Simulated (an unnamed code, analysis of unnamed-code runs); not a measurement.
# Migration in MgIn2S4 (Fd-3m): V_S hop (3.8 Å), charge +2, part 4 of 4

How high is the barrier when S changes place in MgIn2S4 (Fd-3m)? The case: V_S hop (3.8 Å), charge +2, in a cell of 56 host atoms with 1 S taken out.

unnamed code; plane-wave PAW DFT, PBEsol; nudged elastic band between two relaxed defect structures at fixed charge in a uniform background.

So far, barrier forward (eV): step 4 (nudged elastic band, charge +2) 0.673.

## 5. Single point at the top of the path, PBEsol

A single point at the top of the band gives the levels near the gap and the populations there.

This step: plane-wave PAW DFT, PBEsol; single point of a defect supercell on a structure of the PBEsol path.

qp2.top.probe/input.yaml reads:

```yaml
crystal:
  lattice:
    - [10.75817507, 0.0, 0.0]
    - [0.0, 10.75817507, 0.0]
    - [0.0, 0.0, 10.75817507]
  atoms:
    - { symbol: Mg, position: [-0.00507211, -0.0049816, 0.50454765] }
    - { symbol: Mg, position: [-0.00074776, 0.50329629, -0.00357351] }
[... 1 atom line left out ...]
    - { symbol: Mg, position: [0.50094941, 0.49374887, 0.47881262] }
[... 2 atom lines left out ...]
    - { symbol: Mg, position: [0.74981886, 0.27199449, 0.25722961] }
[... 4 atom lines left out ...]
    - { symbol: In, position: [0.62532414, 0.63512111, 0.11583507] }
    - { symbol: In, position: [0.35067056, 0.38512207, 0.13299793] }
[... 6 atom lines left out ...]
    - { symbol: In, position: [0.90013148, 0.61821346, 0.36594508] }
[... 5 atom lines left out ...]
    - { symbol: S, position: [0.38131863, 0.61972514, 0.11342031] }
[... 2 atom lines left out ...]
    - { symbol: S, position: [0.35499605, 0.35964779, 0.36976523] }
[... 6 atom lines left out ...]
    - { symbol: S, position: [0.86927935, 0.63756586, 0.1313198] }
[... 3 atom lines left out ...]
    - { symbol: S, position: [0.6195667, 0.61434106, 0.88316076] }
[... 2 atom lines left out ...]
    - { symbol: S, position: [0.89547005, 0.3813931, 0.39123244] }
[... 4 atom lines left out ...]
    - { symbol: S, position: [0.63104864, 0.8678104, 0.13659019] }
[... 5 atom lines left out ...]
    - { symbol: S, position: [0.62510695, 0.47324978, 0.27751995] }
    - { symbol: S, position: [0.62141652, 0.8814439, 0.61316714] }
total_charge: 2
basis:
  ecutwfc: 420
  xc_grid: 2
hamiltonian:
  xc: pbesol
kpoints:
  mp_grid: { grid: [1, 1, 1] }
scf:
  occupations: { method: fixed }
  max_iter: 150
output:
  forces: true
  eigenvalues: true
  eigenstates: { localisation: true }
  populations: true
  write_density: true
  write_potential: true
  volumetric_format: npy
  elf: true
checkpoint:
  write: "../qp2.top.probe.run"
  compress: false
  write_wavefunctions: false
  write_every: 100000
```

The run is started by

```console
$ dft run input.yaml --threads 4 --pin off --max-ram 7536MiB --backend cpu --events-out ev --progress --plain --runs-dir out
```

Numbers of over 12 decimals in the logs are rounded to 6 here.

Log:

```text
[...]
Crystal: 55 atoms, lattice volume = 1245.133 Å³
Basis set: ecut = 420 eV, 24303 PW (Γ), exchange–correlation on 144×144×144 points (8 copies of the dense FFT grid, shifted against one another)
Bands: 291, of which v1, the nominal top of the filled ones, is band 236 counted from 1 (235 counted from 0)
Symmetry: 1 space group operations
[...]
k-points: 1
[...]
SCF iter   1: F=—  HF=-131192.670688 eV  |F-HF|=—  |Δ(HF+E_count)|=         —  Δρ=7.29e-3  dr2=1.33e0  ethr=1.77e-3  ⟨swp⟩=5.0  Hψ=1052  notcnv=0  defer=52
[...]
SCF iter   9: F=-131192.225894 eV  HF=-131192.225894 eV  |F-HF|=1.04e-8  |Δ(HF+E_count)|=   8.07e-8  Δρ=1.17e-6  dr2=3.50e-8  ethr=2.12e-11  ⟨swp⟩=23.0  Hψ=2908  notcnv=0
SCF 1 converged in 9 iterations: F = -131192.225894 eV  dr2 = 3.50e-8
[...]
SCF converged after 9 iterations
Free energy (F): -131192.225894 eV
[...]
[... 2 atoms left out ...]
  atom  29  S     -0.00795897     0.00184678    -0.00244226
  [... 6 atoms left out ...]
  atom  36  S     -0.00148889     0.00218290     0.00519872
  [... 6 atoms left out ...]
  atom  43  S      0.01166029     0.00682127     0.00366349
  [... 10 atoms left out ...]
  atom  54  S      0.00304857    -0.00981088    -0.00015137
  [... 1 atom left out ...]
  max |Σ_I F_I| component: 3.71e-5 eV/Å
--- Band table (eV) ---
[...]
--- Löwdin populations: 55 sites ---
  site symbol       q [e]
     0     Mg      8.5525
     1     Mg      8.5525
  [... 1 atom left out ...]
     3     Mg      8.5439
[...]
6     Mg      8.5438
[...]
11     In     12.5084
    12     In     12.4959
[...]
19     In     12.4958
[...]
25      S      6.4838
  [... 2 atoms left out ...]
    28      S      6.4388
  [... 6 atoms left out ...]
    35      S      6.4838
  [... 6 atoms left out ...]
    42      S      6.4391
  [... 10 atoms left out ...]
    53      S      6.7581
  [... 1 atom left out ...]
  spilling = 0.004184 (of n_electrons = 472.000000)
[key lines of the parts left out:]
Fermi energy:    5.853334 eV
```

Elapsed: 7 s, on 4 threads of Intel Xeon 6975P-C (Granite Rapids), shared host; peak memory 1.4 GiB; 24 s of CPU time.

This step gave:

```
free energy : -131192.2259 eV
```

States next to the filling edge at the first k-point, on the run's own zero (eigenstates.tsv). The participation number counts the atoms that a state is spread over, of 55; bands count from 0.

| spin | band | energy (eV) | occupation | participation | largest share on | share |
| --- | --- | --- | --- | --- | --- | --- |
| both | 230 | 5.608 | 2.00 | 28.8 | S35 | 0.05 |
| both | 231 | 5.626 | 2.00 | 24.2 | S26 | 0.07 |
| both | 232 | 5.684 | 2.00 | 22.6 | S37 | 0.09 |
| both | 233 | 5.726 | 2.00 | 17.8 | S35 | 0.12 |
| both | 234 | 5.738 | 2.00 | 19.8 | S45 | 0.08 |
| both | 235 | 5.853 | 2.00 | 4.5 | S54 | 0.45 |
| both | 236 | 7.310 | 0.00 | 46.1 | In24 | 0.04 |
| both | 237 | 7.525 | 0.00 | 40.2 | In16 | 0.04 |
| both | 238 | 7.538 | 0.00 | 52.6 | In12 | 0.03 |
| both | 239 | 7.749 | 0.00 | 38.1 | In11 | 0.06 |
| both | 240 | 8.634 | 0.00 | 24.8 | In13 | 0.10 |

Under PBEsol at the zone centre alone, the highest filled state is spread over 4 of 55 atoms, and the lowest empty one, 1.46 eV above it, is spread over 46 of 55 atoms.

Löwdin populations of the atoms near the centre, and their excess over far atoms of the same element, which can also hold differences between inequivalent host sites (the log counts sites from 0):

| atom | distance from the centre (Å) | electrons | excess |
| --- | --- | --- | --- |
| S54 | 0.52 | 6.758 | 0.255 |
| In12 | 1.94 | 12.508 | -0.005 |
| Mg7 | 2.87 | 8.544 | -0.010 |
| Mg4 | 2.87 | 8.544 | -0.010 |
| S26 | 3.20 | 6.484 | -0.019 |
| S36 | 3.21 | 6.484 | -0.019 |
| In13 | 3.44 | 12.496 | -0.018 |
| In20 | 3.46 | 12.496 | -0.018 |

ELF in the bc plane at fractional x = 0.625, through the centre, with atoms of In and S within 0.45 Å of it. It is the smooth field of the valence electrons, not physical close to the nuclei.

Ten even steps from '_' (0.00) to '@' (0.87), each cell a mean:
```
::**%%@@@@%%##++::..::::::..::++##%%@@@@%%++::____..::....__
++%%@@@@%%@@@@##--::::::::::::##@@%%**##@@%%++..__________..
##@@@@++..**@@%%--::..__..::::##@@**__--@@@@**::__________::
**%%@@++::**@@##::::______..::**@@%%++##@@@@##::__________..
--##@@@@@@@@%%++::::..__..::::==##@@@@@@@@%%==..____________
..--++####**==::..::::::::::....--++####**--....::====--..__
....::::::::....--++######++--____..::::..__..==##%%%%%%**--
--::::....::::::**%%@@@@@@@@##::__________..==%%@@@@@@@@@@##
--::..____..::--%%@@==::**@@%%++..________..++%%@@##::==@@@@
==::..____..::--%%@@++--##@@@@**::________..++%%@@**::==@@@@
--..::::::::..--##@@@@@@@@@@%%++::________..==##@@@@%%@@@@##
....::------::..::++%%%%%%##==::____________::==##%%%%##**--
::==##@@@@@@##--____::::::........____________::::::::::::..
--##@@%%##@@@@**::______..::======--..________..::::....::::
--%%%%--..**@@%%--____::++##%%@@%%**==..______::::::______::
--%%@@**++@@@@%%--__::**%%@@@@@@@@%%++::______..::::______::
::**%%@@@@@@@@**::..++%%@@++::**@@%%++::______..::::::::::::
..::++##%%%%**--..::##@@@@++..++@@%%++::......--==++==--::..
..__..::----::..__::##@@@@%%##@@%%++::::::..--**%%@@@@@@##==
--________________::++##%%%%%%##==::::::::::==%%@@##**%%@@##
==..________________::--==++==--::::______::--%%@@::__++@@%%
==..____________________......::::::______::--%%@@##**%%@@%%
::____....____________________..::::::..::::::++%%@@@@@@@@**
__..==++++==--..______________::--------::::....==**####++::
```
Columns run along b (10.8 Å), rows up along c (10.8 Å). Atoms in or near the plane, at fractional coordinates: In at (0.13, 0.63), In at (0.64, 0.12), In at (0.38, 0.85), In at (0.90, 0.37), S at (0.13, 0.38), S at (0.61, 0.88), S at (0.37, 0.62), S at (0.87, 0.14), S at (0.14, 0.87), S at (0.47, 0.28), S at (0.88, 0.61).

Valence density in the bc plane at fractional x = 0.625, through the centre, with atoms of In and S within 0.45 Å of it. It is the smooth field of the valence electrons, not physical close to the nuclei.

Values in units of 1e0 e/Å³, 13 rows by 16 columns, each cell a mean:
```
0.1 0.5 0.6 0.3 0.1 0.3 0.4 0.2 0.3 0.8 0.8 0.3 0.0 0.0 0.0 0.0
0.3 0.9 0.7 0.9 0.4 3.8 6.1 1.0 0.6 0.9 0.9 0.5 0.1 0.0 0.0 0.0
0.1 0.6 0.8 0.5 0.3 2.5 4.0 0.7 0.3 0.5 0.6 0.2 0.1 0.0 0.0 0.0
0.1 0.5 0.7 0.2 0.2 0.5 0.6 0.2 0.1 0.1 0.1 0.1 0.1 0.3 0.3 0.2
0.5 4.7 6.9 0.9 0.5 0.9 0.9 0.5 0.1 0.0 0.0 0.0 0.3 0.9 0.8 0.7
0.3 2.0 2.9 0.5 0.4 0.8 0.9 0.4 0.1 0.0 0.0 0.0 0.2 0.8 0.9 0.6
0.2 0.4 0.5 0.2 0.1 0.2 0.2 0.1 0.0 0.0 0.0 0.0 0.1 0.3 0.5 0.3
0.4 0.9 0.9 0.6 0.1 0.0 0.1 0.2 0.1 0.0 0.0 0.0 0.1 1.2 5.4 2.1
0.4 0.8 0.9 0.6 0.1 0.1 0.4 0.8 0.7 0.2 0.0 0.0 0.1 1.3 5.9 2.3
0.1 0.2 0.2 0.1 0.1 0.1 0.7 0.7 0.9 0.4 0.1 0.1 0.1 0.3 0.5 0.2
0.1 0.0 0.0 0.0 0.0 0.1 0.2 0.5 0.5 1.3 2.4 0.5 0.4 0.9 0.9 0.4
0.1 0.0 0.0 0.0 0.0 0.0 0.0 0.1 0.3 3.7 8.2 1.5 0.6 0.9 0.9 0.5
0.1 0.1 0.1 0.0 0.0 0.0 0.0 0.0 0.1 0.6 1.1 0.3 0.1 0.3 0.3 0.1
```
Columns run along b (10.8 Å), rows up along c (10.8 Å). Atoms in or near the plane, at fractional coordinates: In at (0.13, 0.63), In at (0.64, 0.12), In at (0.38, 0.85), In at (0.90, 0.37), S at (0.13, 0.38), S at (0.61, 0.88), S at (0.37, 0.62), S at (0.87, 0.14), S at (0.14, 0.87), S at (0.47, 0.28), S at (0.88, 0.61).

Electrostatic potential energy in the bc plane at fractional x = 0.625, through the centre, with atoms of In and S within 0.45 Å of it. With pseudopotentials it is smooth inside the atoms' cores, unlike the true potential.

Values in eV, 13 rows by 16 columns, each cell a mean:
```
  8   1  -6   5   8   0  -2   5   6 -11 -11   7  11  11  10   9
  7 -22 -27 -12   0 -29 -33 -11  -2 -28 -28   1  10  11  11  10
  9  -3 -13   2   2 -22 -28  -6   7  -3  -3   7   9  10  11  11
  7  -3  -6   5   7   1  -1   7  10  10  10   8   8   6   5   9
 -2 -30 -34 -10   2 -24 -26   0  11  11  11  10   7 -20 -26  -5
  3 -19 -24  -2   5 -17 -19   3   9  10  11  11   8 -15 -23  -2
  8   4   2   8  10   9   8   8   7   9  10  11  10   5   0   5
  2 -19 -26  -5  10  11  10   8   8  10  10  10   6 -14 -31 -21
  3 -15 -23  -3   9   9   1 -17  -9   9  10  10   6 -15 -32 -22
  9   9   7   8   7   8  -8 -26 -22   5   7   8   9   4  -1   4
 11  11  10   9   8   9   8  -1   0 -12 -21  -4   3 -20 -20   3
 10  10  11  10  10  10  10  10   2 -29 -35 -17   0 -25 -25   1
  8   9  10  11  10   9   9   9   7  -5 -11   1   8   6   5   8
```
Columns run along b (10.8 Å; values clipped at the 3rd and 97th percentile), rows up along c (10.8 Å). Atoms in or near the plane, at fractional coordinates: In at (0.13, 0.63), In at (0.64, 0.12), In at (0.38, 0.85), In at (0.90, 0.37), S at (0.13, 0.38), S at (0.61, 0.88), S at (0.37, 0.62), S at (0.87, 0.14), S at (0.14, 0.87), S at (0.47, 0.28), S at (0.88, 0.61).

The distance between the highest filled and the lowest empty level goes from 1.46 eV at the start to 1.46 eV at the top.

## 6. Summary of results

```
barrier forward                         : 0.67 eV (in doubt, see below)
barrier backward                        : 0.67 eV
end less start                          : 0.00 eV
hop length                              : 3.76 Å
band iterations, as the log counts them : 14
```

The top of the band lies 0.67 eV above the start and 0.67 eV above the end, which are alike in energy and neighbours. In at least one step between neighbouring images a covalent bond changes partner or an atom goes far. The images sample such a step coarsely, so the top may lie higher. The order of the top as a saddle was not checked for all atoms, so a bent path could be lower. No image-charge correction is applied; it largely cancels along a path if the charge stays localised alike. Keep in mind: sampling at the zone centre alone can move energies of charged and open-shell states by tenths of an eV or more in cells of this size; spin–orbit coupling, which can matter with heavy atoms, is left out.

[Logs are printed without paths, hosts, clocks, repeated set-up lines and the standing remarks that a program may print on its own settings, such as how far it seeks lower states.]

[Hosts, paths, dates, database ids (printed as entryN), source tags and the programs' standing remarks are cut or masked in the printed files.]
